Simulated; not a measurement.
## From J_ij to an ordering temperature, by hand: CrCl3

Task: from a short table of exchange couplings for CrCl3, derive the molecular field and what follows from it.

Calculated with an electronic-structure code; PBE with U = 3.5 eV on Cr d; plane-wave spin-polarised DFT, collinear, default PAW files, exchange couplings from one run's states.

### 1. Starting point

The structure is trigonal, space group R-3 (No. 148). Conventional cell: a = 5.996 Å, b = 5.996 Å, c = 17.885 Å, α = 90.00°, β = 90.00°, γ = 120.00°. Cr has 6 Cl at 2.35 Å nearest. Nearest to Cl lie 2 Cr at 2.35 Å. Farther neighbours and most contacts between anions are not listed.

### 2. Given

input.yaml

```yaml
crystal:
  lattice:
    - [2.9980550308, 1.7309278791, 5.9617363935]
    - [-2.9980550308, 1.7309278791, 5.9617363935]
    - [0.0, -3.4618557582, 5.9617363935]
  atoms:
    - { symbol: Cr, position: [0.33346941, 0.33346941, 0.33346941], spin: 2.8 }
    - { symbol: Cr, position: [0.66653059, 0.66653059, 0.66653059], spin: 2.8 }
    - { symbol: Cl, position: [0.7189922, 0.07437532, 0.43065408] }
    - { symbol: Cl, position: [0.92562468, 0.56934592, 0.2810078] }
    - { symbol: Cl, position: [0.07437532, 0.43065408, 0.7189922] }
    - { symbol: Cl, position: [0.56934592, 0.2810078, 0.92562468] }
    - { symbol: Cl, position: [0.2810078, 0.92562468, 0.56934592] }
    - { symbol: Cl, position: [0.43065408, 0.7189922, 0.07437532] }
magnetization:
  spin_polarized: true
kpoints:
  mp_grid: { grid: [6, 6, 6] }
  band_path:
    path:
      - [0.0, 0.0, 0.0]
      - [-0.5, -0.5, -0.5]
      - [-0.5, -0.222864704, -0.777135296]
      - [-0.222864704, 0.222864704, -0.5]
      - [0.0, 0.0, -0.5]
      - [0.0, 0.0, 0.0]
      - [0.0, 0.361432352, -0.361432352]
    npoints: 11
hamiltonian:
  xc: pbe
  hubbard:
    sites: [{ species: Cr, l: d, u_eff: 3.5, starting_ns: occupation_matrices }]
scf:
  occupations: { method: fermi_dirac, width: 0.1 }
  lower_state_search: "off"
output:
  write_bands: true
  eigenstates:
    nscf_kmesh: { grid: [6, 6, 6] }
    top_band: c52
    exchange_couplings: { magnetic: [{ species: Cr }] }
checkpoint:
  read: ground.run
```

Launch:

```sh
> dft run input.yaml --threads 4 --pin off --max-ram 8192MiB --backend cpu --events-out ev --progress --plain --runs-dir out
```

Numbers of over 12 decimals in the logs are rounded to 6 here.

Log:

```text
[...]
k-point 0 ↑: bands = [... 31 lower, 1.9100, 2.1356, 2.5436, 2.6063, 2.6063, 2.8384, 2.8384, 5.5225, ... 7 higher]
  k-point 1 ↑: bands = [... 31 lower, 1.9378, 2.1699, 2.5229, 2.5621, 2.6092, 2.7478, 2.8795, 5.4843, ... 7 higher]
  k-point 2 ↑: bands = [... 31 lower, 2.0315, 2.2762, 2.3906, 2.4886, 2.6077, 2.7121, 2.9497, 5.4416, ... 7 higher]
  k-point 39 ↓: bands = [... 31 lower, 2.5310, 7.0663, 7.0663, 7.2277, 7.2277, 7.3053, 7.3275, 7.6044, ... 7 higher]
Occupation matrices written to <dir>
[key lines of the parts left out:]
SCF converged after 20 iterations
Magnetization: 6.0000 μB (38.0000 up, 32.0000 down)
Free energy (F): -13237.601585 eV
Fermi energy:    4.153976 eV
```

Elapsed: 5.1 min, on 4 threads of Arm Neoverse V2, shared host; peak memory 1.9 GiB.

This run about the ferromagnetic state, at constrained moments, gave the couplings below. The convention is E = −Σ J_ij e_i·e_j over ordered pairs of unit vectors, so every pair counts twice and J > 0 favours parallel moments. The Cr atoms that carry the moments see the same couplings, so one of them stands for all; s is +1 for neighbours whose moment is parallel in this state and −1 for opposed ones.

```
distance (Å)  neighbours z   s  J (meV)
        3.46             3  +1     4.15
        5.96             1  +1   0.0124
        6.00             6  +1    0.165
```

Shells beyond 6.00 Å are left out: from this cut on the running sum stays, over the next shells, within 2.5 % of the sum out to 11.9 Å, so closeness to the program's value is partly built in; the exercise shows the formula.

### 3. The molecular field

In mean field each spin sees h = 2 J₀ m along its own direction, with J₀ = Σ z s J (the 2 comes from counting each pair twice). For classical unit spins m = coth x − 1/x with x = h/k_BT, which is x/3 for small x, so order sets in at k_BT = 2 J₀/3.

| distance (Å) | z × s × J | term (meV) | running J₀ (meV) | 2 J₀/3k_B (K) |
| --- | --- | --- | --- | --- |
| 3.46 | 3 × (+1) × (4.15) | 12.5 | 12.5 | 96.3 |
| 5.96 | 1 × (+1) × (0.0124) | 0.0124 | 12.5 | 96.4 |
| 6.00 | 6 × (+1) × (0.165) | 0.99 | 13.5 | 104 |

With k_B = 0.08617 meV/K: T = 2 × 13.45 / (3 × 0.08617) = 104 K. The program, summing all shells, gives 105 K.

### 4. Energies of other orders

The energy of a collinear order is −Σ z s J a spin, with the signs s of that order. Summed by program over every pair out to 11.9 Å, against the free energies of self-consistent runs at a smearing of 0.1 eV (meV a magnetic atom, above «ferro ++»; q in fractions of the reciprocal vectors of the smallest cell):

| typed order | from the couplings | self-consistent | largest moment (μB) |
| --- | --- | --- | --- |
| antiferro q=(0,0,1/2) +−+− | 9.54 | 8.31 | 2.80 |
| antiferro q=(0,1/2,1/2) +−−+ | 9.63 | 8.39 | 2.80 |
| antiferro q=(0,0,1/2) +−−+ | 18.1 | 15.5 | 2.79 |
| antiferro +− | 24.8 | 20.4 | 2.78 |
| antiferro q=(1/2,1/2,1/2) +−+− | 24.9 | 20.6 | 2.78 |

### 5. Outcome

```yaml
j0_from_the_table: 13.5 meV
mean_field_temperature_by_hand: 104 K
mean_field_temperature_of_the_program: 105 K
```

What this shows: The table gives J₀ = 13.5 meV and a mean-field temperature of 104 K, 0.70 % from the program's value. Summed by distance, the neighbours at 3.46 Å support the order most, with 12.5 meV. The couplings miss the energies of the other orders by up to 21 %; leaving out the last 1 Å of pairs moves the sums by under 0.01 meV. Fluctuations lower the estimate: 44.9 K by Tyablikov, against 105 K in mean field. The measured 15 K (Neel temperature, onset of (0,0,9/2) magnetic Bragg peak; “Gapless Dirac magnons in CrCl3” (2021, arxiv:2110.10771)) is not set against the computed temperatures: the state computed is of another kind than the measured one, or its couplings lead away from it.

Caveats: This exercise is set only for crystals whose listed pairs give the program's mean-field value within 4 %, so that agreement is no test of the method. Temperatures are for classical spins of fixed length. The cell is a computed entry of a database, at its computed volume; whether it is the phase that this substance takes at low temperature was not checked, so the results belong to this structure alone. Left out of this account: 1 Monte Carlo run that failed a check (kept pairs that miss the full mean field or do not join the spins in all directions, a cold end out of equilibrium, or a doubtful anisotropy). The program's own search for lower states was off in the run that this rests on.

[Logs and program files are shortened in this print: banners, set-up blocks, solver, clock and traceback lines can be left out without a mark of their own.]

[Logs are printed without paths, hosts, clocks, repeated set-up lines and the standing remarks that a program may print on its own settings, such as how far it seeks lower states.]

[Hosts, paths, dates, database ids (printed as entryN), source tags and the programs' standing remarks are cut or masked in the printed files.]

[Where a cell is said to come from a database of computed structures, the database is the Materials Project.]
